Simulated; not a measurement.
## Cu2O (Cuprite, Pn-3m): zone-centre modes under pressure

Aim: how do the optical modes of Cu2O (Cuprite, Pn-3m) move with volume?

Main program and level: unnamed code; DFT PBEsol, scalar-relativistic, plane waves, PAW; PAW set soft_1.

This is a report of a sequence of runs, with most program output left out.

The database entry behind the starting cell differs from later determinations by our own check (0.1 to 0.3 % short, probably kX units), so it need not match the best structure at ambient conditions.

### 1. Starting point

It takes space group Pn-3m (No. 224, cubic). Conventional cell: a = 4.260 Å, b = 4.260 Å, c = 4.260 Å, α = 90.00°, β = 90.00°, γ = 90.00°. Nearest to O lie 4 Cu at 1.84 Å. Nearest to Cu lie 2 O at 1.84 Å. Farther neighbours and most contacts between anions are not listed.

### 2. Relaxation

Harmonic phonons are second derivatives at a point where the forces vanish, and they are wanted at zero stress, so atoms and cell are relaxed first.

Contents of input.yaml:

```yaml
crystal:
  lattice:
    - [4.26, 0.0, 0.0]
    - [0.0, 4.26, 0.0]
    - [0.0, 0.0, 4.26]
  atoms:
    - { symbol: O, position: [0.0, 0.0, 0.0] }
    - { symbol: O, position: [0.5, 0.5, 0.5] }
    - { symbol: Cu, position: [0.25, 0.25, 0.25] }
    - { symbol: Cu, position: [0.25, 0.75, 0.75] }
    - { symbol: Cu, position: [0.75, 0.75, 0.25] }
    - { symbol: Cu, position: [0.75, 0.25, 0.75] }
kpoints:
  mp_grid: { grid: [8, 8, 8] }
hamiltonian:
  xc: pbesol
  pseudopotentials: { kind: paw, paw: { folder: soft_1 }, xc_functional: pbe }
scf:
  occupations: { method: gaussian, width: 0.02 }
output:
  forces: true
  stress: true
  eigenvalues: true
  write_density: true
  write_potential: true
  elf: true
  volumetric_format: npy
relax:
  adjacent_minimum: "off"
  f_tol: 0.005
  max_steps: 80
  cell: { stress_tol: 0.05 }
```

Launch:

```
dft run input.yaml --threads 4 --pin off --max-ram 16384MiB --backend cpu --events-out ev --progress --plain --runs-dir out
```

Run time: 20 s. Hardware: 4 threads of Arm Neoverse V1, shared host; peak memory 0.54 GiB; 76 s of CPU time.

The steps of the relaxation:

```tsv
step	energy less that of the first step (eV)	largest force component (eV/Å)	pressure (GPa)	volume (Å³)
1	0.0000	0.0000	-3.28	77.31
2	-0.0170	0.0000	-1.77	76.35
3	-0.0250	0.0000	0.09	75.25
4	-0.0249	0.0000	0.00	75.30
5*	-0.0215	0.0000	-0.06	75.30
6	-0.0216	0.0000	0.00	75.26
7*	-0.0214	0.0000	0.00	75.26
```

Relaxation steps marked * repeat the geometry before them on a plane-wave basis chosen anew for their cell, so energy and pressure can jump there.

Forces are held to the 48 operations that the run works with; a distortion that breaks them can't arise in this run.

```tsv
conventional cell, symmetrised	before	after	change
a (Å)	4.260	4.222	-0.9 %
b (Å)	4.260	4.222	-0.9 %
c (Å)	4.260	4.222	-0.9 %
volume (Å³/atom)	12.88	12.54	-2.6 %
```

Final coordinates:

```xyz
6
Lattice="4.2221 0.0000 0.0000 0.0000 4.2221 0.0000 0.0000 0.0000 4.2221" Properties=species:S:1:pos:R:3 pbc="T T T"
O     0.0000    0.0000    0.0000
O     2.1110    2.1110    2.1110
Cu    1.0555    1.0555    1.0555
Cu    1.0555    3.1666    3.1666
Cu    3.1666    3.1666    1.0555
Cu    3.1666    1.0555    3.1666
```

Numbers from this step:

| Item | Value |
| --- | --- |
| pressure | -2.31e-4 GPa |
| gap on the k-mesh | 0.5575 eV |
| volume per atom | 12.54 Å³ |

Electrostatic potential energy in the ac plane at fractional y = 0.250, with atoms of Cu within 0.2 Å of it. With pseudopotentials it is smooth inside the atoms' cores, unlike the true potential.

Ten even steps from '_' (-59 eV) to '@' (15 eV), each cell a mean:
```
@@@@@@@@@@@@@@@@@@##****%%@@
@@@@@@@@@@@@@@@@##==::--++%%
@@@@@@@@@@@@@@%%++..____--**
@@@@@@@@@@@@@@%%++..____::**
@@@@@@@@@@@@@@@@**--....==##
@@@@@@@@@@@@@@@@%%**++++##@@
@@@@@@@@@@@@@@@@@@@@%%%%@@@@
@@@@##****%%@@@@@@@@@@@@@@@@
@@##==::--++%%@@@@@@@@@@@@@@
%%++..____--**@@@@@@@@@@@@@@
%%++..____::**@@@@@@@@@@@@@@
@@**--....==##@@@@@@@@@@@@@@
@@%%**++++##@@@@@@@@@@@@@@@@
@@@@@@%%%%@@@@@@@@@@@@@@@@@@
```
Columns run along a (4.2 Å; values clipped at the 3rd and 97th percentile), rows up along c (4.2 Å). Atoms in or near the plane, at fractional coordinates: Cu at (0.25, 0.25), Cu at (0.75, 0.75).

ELF in the ac plane at fractional y = 0.250, with atoms of Cu within 0.2 Å of it. It is the smooth field of the valence electrons, not physical close to the nuclei.

Ten even steps from '_' (0.04) to '@' (0.64), each cell a mean:
```
==--..........::::::::....::
::::..______..::::::::::....
....________..::::--%%**::..
....________......==@@%%::::
....______........::==--::::
..........::--::......::::::
..........::====::....::::::
::::::::....::==--..........
::::::::::....::::..______..
::::--%%**::......________..
....==@@%%::::....________..
....::==--::::....______....
--......::::::..........::--
==--....::::::..........::==
```
Columns run along a (4.2 Å), rows up along c (4.2 Å). Atoms in or near the plane, at fractional coordinates: Cu at (0.25, 0.25), Cu at (0.75, 0.75).

Valence density in the ac plane at fractional y = 0.250, with atoms of Cu within 0.2 Å of it. It is the smooth field of the valence electrons, not physical close to the nuclei.

Ten steps, logarithmic in the rise over the least value, from '_' (0 e/Å³) to '@' (48 e/Å³), each cell a mean:
```
__________________..::::....
________________..==**++--..
______________..--##@@%%++::
______________..--##@@@@**::
________________::++####==..
________________..::----..__
____________________....____
____..::::....______________
__..==**++--..______________
..--##@@%%++::______________
..--##@@@@**::______________
__::++####==..______________
__..::----..________________
______....__________________
```
Columns run along a (4.2 Å), rows up along c (4.2 Å). Atoms in or near the plane, at fractional coordinates: Cu at (0.25, 0.25), Cu at (0.75, 0.75).

In this step the volume went from 12.88 to 12.54 Å³/atom.

### 3. Tight relaxation

Phonons need small forces and stress, so the relaxation is finished with tight tolerances on 8×8×8 k points.

Contents of input.yaml:

```yaml
crystal:
  lattice:
    - [4.2220829058, 0.0, 0.0]
    - [0.0, 4.2220829058, 0.0]
    - [0.0, 0.0, 4.2220829058]
  atoms:
    - { symbol: O, position: [0.0, 0.0, 0.0] }
    - { symbol: O, position: [0.5, 0.5, 0.5] }
    - { symbol: Cu, position: [0.25, 0.25, 0.25] }
    - { symbol: Cu, position: [0.25, 0.75, 0.75] }
    - { symbol: Cu, position: [0.75, 0.75, 0.25] }
    - { symbol: Cu, position: [0.75, 0.25, 0.75] }
kpoints:
  mp_grid: { grid: [8, 8, 8] }
hamiltonian:
  xc: pbesol
  pseudopotentials: { kind: paw, paw: { folder: soft_1 }, xc_functional: pbe }
scf:
  occupations: { method: fixed }
output:
  forces: true
  stress: true
  eigenvalues: true
relax:
  adjacent_minimum: "off"
  f_tol: 0.001
  max_steps: 60
  cell: { stress_tol: 0.01 }
```

The job ended after 6.2 s (4 threads; peak memory 0.52 GiB; 23 s of CPU time).

Little changed from the start: no atom moved by 0.005 Å and no cell edge by 0.1 %.

This step gave:

| Property | Result |
| --- | --- |
| pressure | -2.30e-4 GPa |

The forces vanish by symmetry and the pressure is 0.000 GPa, within the tolerances set. The cell now holds 12.54 Å³/atom.

### 4. Modes at rest

The modes at rest are the reference of the series, and the response to a field gives the dielectric tensor and the Born charges.

input.yaml: that of step 3 with these lines changed.

```diff
@@ -20,9 +20,7 @@
 output:
-  forces: true
-  stress: true
   eigenvalues: true
-relax:
-  adjacent_minimum: "off"
-  f_tol: 0.001
-  max_steps: 60
-  cell: { stress_tol: 0.01 }
+phonons:
+  method: dfpt
+  dielectric: true
+  rigid_motions: translations
+  raman: true
```

Run time: 9.2 min. Hardware: 4 threads; peak memory 2.6 GiB; 36 min of CPU time.

This step gave:

* sum-rule residual before enforcement: 1.39e-4 eV/Å²
* miss of the charge sum rule: 0.008139 e
* estimated error of the dielectric tensor: 0.04881
* estimated error of the Born charges: 0.02152 e
* point group: m-3m
* highest optical mode at the zone centre (no LO-TO term): 649.5 cm⁻¹
* lowest optical zone-centre mode: 68.05 cm⁻¹
* mean high-frequency dielectric constant: 9.707
* largest Born charge (third of the trace): -1.660 e
* mean static dielectric constant: 10.62
* top of the zone-centre spectrum with the field: 669.8 cm⁻¹

Without the LO-TO term. Patterns of degenerate modes are one choice out of their space. Modes at Γ, with each element's share of the kinetic energy:

```tsv
mode	frequency (cm⁻¹)	symmetry	O %	Cu %
1	0.0	acoustic	11	89
2	0.0	acoustic	11	89
3	0.0	acoustic	11	89
4	68.0	T2u	0	100
5	68.0	T2u	0	100
6	68.0	T2u	0	100
7	83.9	Eu	0	100
8	83.9	Eu	0	100
9	146.3	T1u	12	88
10	146.3	T1u	12	88
11	146.3	T1u	12	88
12	358.2	A2u	0	100
13	530.1	T2g	100	0
14	530.1	T2g	100	0
15	530.1	T2g	100	0
16	649.5	T1u	77	23
17	649.5	T1u	77	23
18	649.5	T1u	77	23
```

Displacements in mode 5 (68.0 cm⁻¹), the largest set to 1:
```
O1   0.00  0.00  0.00
O2   0.00  0.00  0.00
Cu3  0.37  0.63 -1.00
Cu4 -0.37 -0.30 -0.07
Cu5  0.70  0.30  1.00
Cu6 -0.70 -0.63  0.07
```

Displacements in mode 11 (146.3 cm⁻¹), the largest set to 1:
```
O1   1.00  0.22 -0.02
O2   1.00  0.22 -0.02
Cu3  0.01  0.63  0.83
Cu4 -0.26 -0.71 -0.52
Cu5  0.04  0.66 -0.82
Cu6 -0.29 -0.69  0.52
```

Optical modes at the zone centre, without and with the macroscopic field of the longitudinal modes; each column is sorted by frequency, so a row need not hold one and the same mode. Modes with and without the field, by row:

```tsv
rank among optical modes	no field (cm⁻¹)	q along (1, 0, 0) (cm⁻¹)
1	68	68
2	68	68
3	68	68
4	83.9	83.9
5	83.9	83.9
6	146.3	146.3
7	146.3	146.3
8	146.3	148.4
9	358.2	358.2
10	530.1	530.1
11	530.1	530.1
12	530.1	530.1
13	649.5	649.5
14	649.5	649.5
15	649.5	669.8
```

Born charge (rows field, columns displacement) (e), principal values of the symmetric part by kind of site:

```tsv
atom	atoms with these values	low	middle	high	mean
O1	2	-1.66	-1.66	-1.66	-1.66
Cu3	4	0.44	0.44	1.62	0.83
```

In full for O1:

```
-1.66  0.00  0.00
 0.00 -1.66  0.00
 0.00  0.00 -1.66
```

High-frequency dielectric tensor:

```
9.71 0.00 0.00
0.00 9.71 0.00
0.00 0.00 9.71
```

Static dielectric tensor (ions relaxed, fixed cell):

```
10.62  0.00  0.00
 0.00 10.62  0.00
 0.00  0.00 10.62
```

Transverse modes. Infrared lines, with heights relative to the strongest:

```tsv
position (cm⁻¹)	label	relative intensity
68	T2u	0.0
84	Eu	0.0
146	T1u	2.5
358	A2u	0.0
530	T2g	0.0
650	T1u	100
```

Activity x (w_L - w)^4 (n + 1)/w, 532 nm, 300 K; the tensors are static ones, while 532 nm light lies above the computed direct gap, where resonance would change the heights; modes without the macroscopic field alone. Raman lines, with heights relative to the strongest:

```tsv
position (cm⁻¹)	label	relative intensity
68	T2u	0.0
84	Eu	0.0
146	T1u	0.0
358	A2u	0.0
530	T2g	100
650	T1u	0.0
```

Before it was imposed, the acoustic sum rule was missed by 1.4e-4 eV/Å² and the charge sum rule by 0.0081 e. Small misses are needed for a sound result but don't prove that mesh and cutoff are converged. The lowest optical mode is real, 68.0 cm⁻¹.

The log warns of the k mesh: “the force constants stand on the 8×8×8 k-mesh, whose period is 9.05 times the interband length at k = (0.0000, 0.0000, 0.0000), direct gap 0.558 eV, under 14: take them and everything formed from them as unconverged”. So the frequencies of this run count as unconverged too.

### 5. Ground state of a member: 1.06 times the volume at rest

The cell is set to 1.06 times the volume at rest; symmetry leaves nothing else free, so this is a single point.

input.yaml, the sections that differ from step 4:

```yaml
crystal:
  lattice:
    - [4.3048898681, 0.0, 0.0]
    - [0.0, 4.3048898681, 0.0]
    - [0.0, 0.0, 4.3048898681]
  atoms:
    - { symbol: O, position: [0.0, 0.0, 0.0] }
    - { symbol: O, position: [0.5, 0.5, 0.5] }
    - { symbol: Cu, position: [0.25, 0.25, 0.25] }
    - { symbol: Cu, position: [0.25, 0.75, 0.75] }
    - { symbol: Cu, position: [0.75, 0.75, 0.25] }
    - { symbol: Cu, position: [0.75, 0.25, 0.75] }
scf:
  occupations: { method: gaussian, width: 0.02 }
output:
  forces: true
  stress: true
  eigenvalues: true
# kpoints, hamiltonian: as in step 4
# phonons: removed
```

The job ended after 2.6 s (4 threads; peak memory 0.51 GiB).

Numbers from this step:

* pressure: -6.615 GPa
* gap on the k-mesh: 0.4261 eV
* volume per atom: 13.30 Å³

The forces vanish by symmetry, at a pressure of -6.62 GPa.

### 6. Modes of this member: 1.06 times the volume at rest

The zone-centre modes follow for 1.06 times the volume at rest, with the response to a field.

input.yaml: that of step 5 with these lines changed.

```diff
@@ -18,6 +18,8 @@
 scf:
-  occupations: { method: gaussian, width: 0.02 }
+  occupations: { method: fixed }
 output:
-  forces: true
-  stress: true
   eigenvalues: true
+phonons:
+  method: dfpt
+  dielectric: true
+  rigid_motions: translations
```

The job ended after 2.2 min (4 threads; peak memory 2.5 GiB; 8.2 min of CPU time).

Numbers from this step:

```yaml
sum_rule_residual_before_enforcement: 6.00e-5 eV/Å²
miss_of_the_charge_sum_rule: 0.002141 e
estimated_error_of_the_dielectric_tensor: 0.02838
estimated_error_of_the_born_charges: 0.02006 e
highest_optical_mode_at_the_zone_centre_no_lo_to_term: 588.8 cm⁻¹
lowest_optical_zone_centre_mode: 73.05 cm⁻¹
mean_high_frequency_dielectric_constant: 9.135
largest_born_charge_third_of_the_trace: -1.623 e
mean_static_dielectric_constant: 9.946
top_of_the_zone_centre_spectrum_with_the_field: 610.6 cm⁻¹
```

Without the LO-TO term. Patterns of degenerate modes are one choice out of their space. Modes at Γ, with each element's share of the kinetic energy:

```tsv
mode	frequency (cm⁻¹)	symmetry	O %	Cu %
1	0.0	acoustic	11	89
2	0.0	acoustic	11	89
3	0.0	acoustic	11	89
4	73.0	T2u	0	100
5	73.0	T2u	0	100
6	73.0	T2u	0	100
7	78.5	Eu	0	100
8	78.5	Eu	0	100
9	150.7	T1u	10	90
10	150.7	T1u	10	90
11	150.7	T1u	10	90
12	322.6	A2u	0	100
13	481.9	T2g	100	0
14	481.9	T2g	100	0
15	481.9	T2g	100	0
16	588.8	T1u	79	21
17	588.8	T1u	79	21
18	588.8	T1u	79	21
```

Transverse modes. Infrared lines, with heights relative to the strongest:

```tsv
position (cm⁻¹)	label	relative intensity
73	T2u	0.0
78	Eu	0.0
151	T1u	1.1
323	A2u	0.0
482	T2g	0.0
589	T1u	100
```

Without the LO-TO term the lowest optical mode is real, 73.0 cm⁻¹, and the highest lies at 588.8 cm⁻¹.

The log warns of the k mesh: “the force constants stand on the 8×8×8 k-mesh, whose period is 9.95 times the interband length at k = (0.0000, 0.0000, 0.0000), direct gap 0.426 eV, under 14: take them and everything formed from them as unconverged”. So the frequencies of this run count as unconverged too.

### 7. Ground state of a member: 0.9 times the volume at rest

The cell is set to 0.9 times the volume at rest; symmetry leaves nothing else free, so this is a single point.

input.yaml, the sections that differ from step 6:

```yaml
crystal:
  lattice:
    - [4.0763762265, 0.0, 0.0]
    - [0.0, 4.0763762265, 0.0]
    - [0.0, 0.0, 4.0763762265]
  atoms:
    - { symbol: O, position: [0.0, 0.0, 0.0] }
    - { symbol: O, position: [0.5, 0.5, 0.5] }
    - { symbol: Cu, position: [0.25, 0.25, 0.25] }
    - { symbol: Cu, position: [0.25, 0.75, 0.75] }
    - { symbol: Cu, position: [0.75, 0.75, 0.25] }
    - { symbol: Cu, position: [0.75, 0.25, 0.75] }
scf:
  occupations: { method: gaussian, width: 0.02 }
output:
  forces: true
  stress: true
  eigenvalues: true
# kpoints, hamiltonian: as in step 6
# phonons: removed
```

The job ended after 2.4 s (4 threads; peak memory 0.5 GiB).

This step gave:

| Quantity | Value |
| --- | --- |
| pressure | 17.61 GPa |
| gap on the k-mesh | 0.6522 eV |
| volume per atom | 11.29 Å³ |

The forces vanish by symmetry, at a pressure of 17.61 GPa.

### 8. Modes of this member: 0.9 times the volume at rest

The zone-centre modes follow for 0.9 times the volume at rest, with the response to a field.

input.yaml: that of step 7 with these lines changed.

```diff
@@ -18,6 +18,8 @@
 scf:
-  occupations: { method: gaussian, width: 0.02 }
+  occupations: { method: fixed }
 output:
-  forces: true
-  stress: true
   eigenvalues: true
+phonons:
+  method: dfpt
+  dielectric: true
+  rigid_motions: translations
```

It took 2.2 min on 4 threads; peak memory 2.3 GiB.

This step gave:

```yaml
sum_rule_residual_before_enforcement: 4.36e-5 eV/Å²
miss_of_the_charge_sum_rule: 0.003688 e
estimated_error_of_the_dielectric_tensor: 0.04974
estimated_error_of_the_born_charges: 0.02076 e
highest_optical_mode_at_the_zone_centre_no_lo_to_term: 770.2 cm⁻¹
lowest_optical_zone_centre_mode: 52.62 cm⁻¹
mean_high_frequency_dielectric_constant: 11.75
largest_born_charge_third_of_the_trace: -1.781 e
mean_static_dielectric_constant: 13.50
top_of_the_zone_centre_spectrum_with_the_field: 787.5 cm⁻¹
```

Without the LO-TO term. Patterns of degenerate modes are one choice out of their space. Modes at Γ, with each element's share of the kinetic energy:

```tsv
mode	frequency (cm⁻¹)	symmetry	O %	Cu %
1	0.0	acoustic	11	89
2	0.0	acoustic	11	89
3	0.0	acoustic	11	89
4	52.6	T2u	0	100
5	52.6	T2u	0	100
6	52.6	T2u	0	100
7	95.6	Eu	0	100
8	95.6	Eu	0	100
9	124.6	T1u	15	85
10	124.6	T1u	15	85
11	124.6	T1u	15	85
12	428.4	A2u	0	100
13	626.5	T2g	100	0
14	626.5	T2g	100	0
15	626.5	T2g	100	0
16	770.2	T1u	74	26
17	770.2	T1u	74	26
18	770.2	T1u	74	26
```

Transverse modes. Infrared lines, with heights relative to the strongest:

```tsv
position (cm⁻¹)	label	relative intensity
53	T2u	0.0
96	Eu	0.0
125	T1u	6.0
428	A2u	0.0
626	T2g	0.0
770	T1u	100
```

Without the LO-TO term the lowest optical mode is real, 52.6 cm⁻¹, and the highest lies at 770.2 cm⁻¹.

The log warns of the k mesh: “the force constants stand on the 8×8×8 k-mesh, whose period is 7.70 times the interband length at k = (0.0000, 0.0000, 0.0000), direct gap 0.652 eV, under 14: take them and everything formed from them as unconverged”. So the frequencies of this run count as unconverged too.

### 9. The series together

The members are set side by side, also those not shown above.

Each row is one cell with its response, relaxed at fixed volume as far as symmetry leaves anything free; energies are extrapolated to zero smearing, and E0 is that at rest; shape and atoms are relaxed in each cell where symmetry leaves them free. State of the crystal along the series:

```tsv
volume ratio	V (Å³/atom)	pressure (GPa)	E - E0 (meV/atom)	gap on mesh (eV)	ε∞	ε0	largest Born charge in size, a third of the trace (e)	top mode with the field, highest of q along x, y and z (cm⁻¹)
0.9	11.29	17.61	62.32	0.6522	11.75	13.5	1.781	787.5
0.92	11.54	13.23	38.24	0.7402	11.18	12.63	1.751	761.8
0.94	11.79	9.33	20.66	0.7155	10.72	11.98	1.725	737.2
0.96	12.04	5.857	8.805	0.6595	10.34	11.45	1.702	713.8
0.98	12.29	2.76	2.122	0.607	10.02	11.03	1.682	691.3
0.99	12.42	1.34	0.5171	0.5819	9.881	10.84	1.673	680.4
1	12.54	-2.30e-4	0	0.5575	9.707	10.62	1.66	669.8
1.02	12.79	-2.462	1.958	0.5109	9.515	10.39	1.649	649.2
1.04	13.05	-4.658	7.568	0.4673	9.312	10.15	1.635	629.5
1.06	13.3	-6.615	16.43	0.4261	9.135	9.946	1.623	610.6
```

Without the LO-TO term; each mode is tracked from rest by its pattern, and modes that stay within 0.3 cm⁻¹ of each other stand once; shape and atoms are relaxed in each cell where symmetry leaves them free. Optical modes along the series:

```tsv
V (Å³/atom)	mode 4 T2u (cm⁻¹)	mode 7 Eu (cm⁻¹)	mode 9 T1u (cm⁻¹)	mode 12 A2u (cm⁻¹)	mode 13 T2g (cm⁻¹)	mode 16 T1u (cm⁻¹)
11.29	52.62	95.56	124.6	428.4	626.5	770.2
11.54	56.81	92.89	131.1	413.1	605.4	743.8
11.79	60.33	90.43	136.2	398.5	585.2	718.6
12.04	63.3	88.1	140.4	384.5	566	694.5
12.29	65.82	85.9	143.7	371.1	547.6	671.5
12.42	66.96	84.87	145.1	364.6	538.8	660.4
12.54	68.05	83.89	146.3	358.2	530.1	649.5
12.79	69.95	81.96	148.3	345.9	513.3	628.4
13.05	71.55	80.12	149.7	334	497.3	608.2
13.3	73.05	78.48	150.7	322.6	481.9	588.8
```

From cubic fits (parabolas where under five rows exist) of ln ω and P against ln V through the rows within about 4 % of rest: γ = −d ln ω / d ln V and dω/dP = γ ω / B. Slopes at rest:

```tsv
mode	fitted frequency at rest (cm⁻¹)	Grüneisen parameter γ	dω/dP (cm⁻¹/GPa)
mode 4 T2u	68	-1.52	-0.79
mode 7 Eu	83.9	1.17	0.75
mode 9 T1u	146.3	-0.78	-0.87
mode 12 A2u	358.2	1.75	4.83
mode 13 T2g	530.1	1.61	6.58
mode 16 T1u	649.5	1.66	8.28
```

### 10. Results

```yaml
members: 10
highest_optical_mode_at_the_zone_centre_no_lo_to_term_at_rest: 649.5 cm⁻¹
bulk_modulus_at_rest: 130 GPa
mode_9_t1u_gamma: -0.78
mode_12_a2u_gamma: 1.75
mode_13_t2g_gamma: 1.61
mode_16_t1u_gamma: 1.66
```

In words: The series spans -6.6 to 17.6 GPa, and the slope at rest gives a bulk modulus of 130 GPa. Among the modes in the table of slopes γ runs from -1.52 (mode 4 T2u) to 1.75 (mode 12 A2u). A negative γ means that the mode softens under pressure. ε∞ is 9.71 at rest, with d ln ε∞ / d ln V = -1.32. One k mesh and one cutoff serve the ground states and modes of all volumes; the field response picks its own mesh. With the field response the log warns that the k mesh is coarse for the force constants too, so the frequencies are to be taken as unconverged. These are harmonic frequencies at zero temperature: anharmonic shifts, linewidths and thermal expansion are left out. The PAW files were made for PBE; the program adapts parts of them to the functional of the run, but their partial waves stay those of PBE, an approximation that was not tested in this session. Only the zone centre was solved, so an instability at another wavevector cannot show here.

[Logs are printed without paths, hosts, clocks, repeated set-up lines and the standing remarks that a program may print on its own settings, such as how far it seeks lower states.]

[Hosts, paths, dates, database ids (printed as entryN), source tags and the programs' standing remarks are cut or masked in the printed files.]
